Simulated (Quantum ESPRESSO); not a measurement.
# LaS: vibrational entropy S against temperature, fitted and tested on a withheld row

System: LaS, 1 La and 1 S in the cell, space group Fm-3m. Cell as run: a = 4.079, b = 4.079, c = 4.079 Å, angles 60.0, 60.0, 60.0°, 2 atoms. From the study “LaS (Fm-3m): phonons by linear response”.

Method: DFT LDA, scalar-relativistic, plane waves, GBRV ultrasoft pseudopotentials (Quantum ESPRESSO 7.5). Settings shared by all rows: cutoff 40 Ry, 12×12×12 k-mesh, Marzari-Vanderbilt occupations, smearing width 0.02 Ry, 2×2×2 q-mesh, acoustic sum rule “simple”, DOS mesh 14×14×14. These are harmonic frequencies at zero temperature: anharmonic shifts and linewidths and thermal expansion are left out. Spin-orbit coupling is left out, which can matter for the heavy elements here. The runs are without spin polarisation, although the cell has an odd electron count or an open d or f shell, so a magnetic state was not tested. The q mesh stands for a supercell only 8.2 Å across, so branches between the solved wavevectors are rough.

Harmonic thermodynamic functions per atom, summed over the density of states scaled to three modes an atom; melting is ignored.

The table, with one value held back:

```csv
temperature (K),vibrational entropy S (J/mol-atom/K)
0,0.00
50,3.39
100,10.88
200,23.63
300,?
400,39.47
500,44.85
600,49.30
700,53.08
800,56.37
900,59.28
1000,61.89
```

Q: What vibrational entropy S should the row at temperature = 300 K hold? Fit a suitable law to the other rows.

**Law.** At high temperature the harmonic entropy is S = 3R [ln(T/θ₀) + 1] + b/T², with kθ₀ the geometric mean of ħω, so S − 3R ln T is a straight line in 1/T² (3R = 24.943 J/(mol K), T in K). Only rows from 300 K up are used. In symbols, S − 3R ln T = c0 + c1 (10⁴/T²), with vibrational entropy S in J/mol-atom/K.

**Fit.** Least squares on 7 rows: the means are 0.026951 for 10⁴/T² and -110.272 for S − 3R ln T; the sums about the means are Sxx = 0.00210642 and Sxy = 0.0175067. So c1 = Sxy/Sxx = 8.3111 and c0 = -110.272 − c1 × 0.026951 = -110.496.

```csv
temperature (K),10⁴/T²,S − 3R ln T,computed,fit,computed − fit
400,0.0625,-109.9775,39.47,39.471,-0.001
500,0.04,-110.1635,44.85,44.850,0.000
600,0.027778,-110.2612,49.30,49.296,0.004
700,0.020408,-110.3262,53.08,53.080,0.000
800,0.015625,-110.3669,56.37,56.371,-0.001
900,0.012346,-110.3949,59.28,59.281,-0.001
1000,0.01,-110.4129,61.89,61.890,0.000
```

The intercept is 3R (1 − ln θ₀), so θ₀ = exp(1 − c0/3R) = 228 K, or 159 cm⁻¹.

**Prediction.** At temperature = 300 K, 10⁴/T² = 0.11111, the fit gives S − 3R ln T = -109.5726, so the law predicts 32.699 J/mol-atom/K. The computed value is 32.69 J/mol-atom/K, 0.009 below the prediction (under 0.1 % of it). The row lies beyond the fitted rows, so this is an extrapolation.

Measured cost of this study's runs, whether or not they are used above (LDA, LaS, 2 atoms, k-mesh 12×12×12, cutoff 40 Ry), on shared hosts:

| program | run | q-mesh | hardware | wall time |
| --- | --- | --- | --- | --- |
| Quantum ESPRESSO's pw.x | SCF | – | 4 MPI ranks of Arm Neoverse N1 | 25 s |
| Quantum ESPRESSO's ph.x | phonons by linear response | 2×2×2 | 4 MPI ranks of Arm Neoverse N1 | 16 min |
| Quantum ESPRESSO's matdyn.x | phonon density of states | 2×2×2 | 1 thread of Arm Neoverse N1 | 9.9 s |

Each time is that of one step. Some steps read the files of earlier runs, which need not all be listed here.

[Host names and launcher messages were left out of these logs when they were recorded.]

[Logs are printed without paths, hosts, clocks, repeated set-up lines and the standing remarks that a program may print on its own settings, such as how far it seeks lower states.]

[Hosts, paths, dates, database ids (printed as entryN), source tags and the programs' standing remarks are cut or masked in the printed files.]
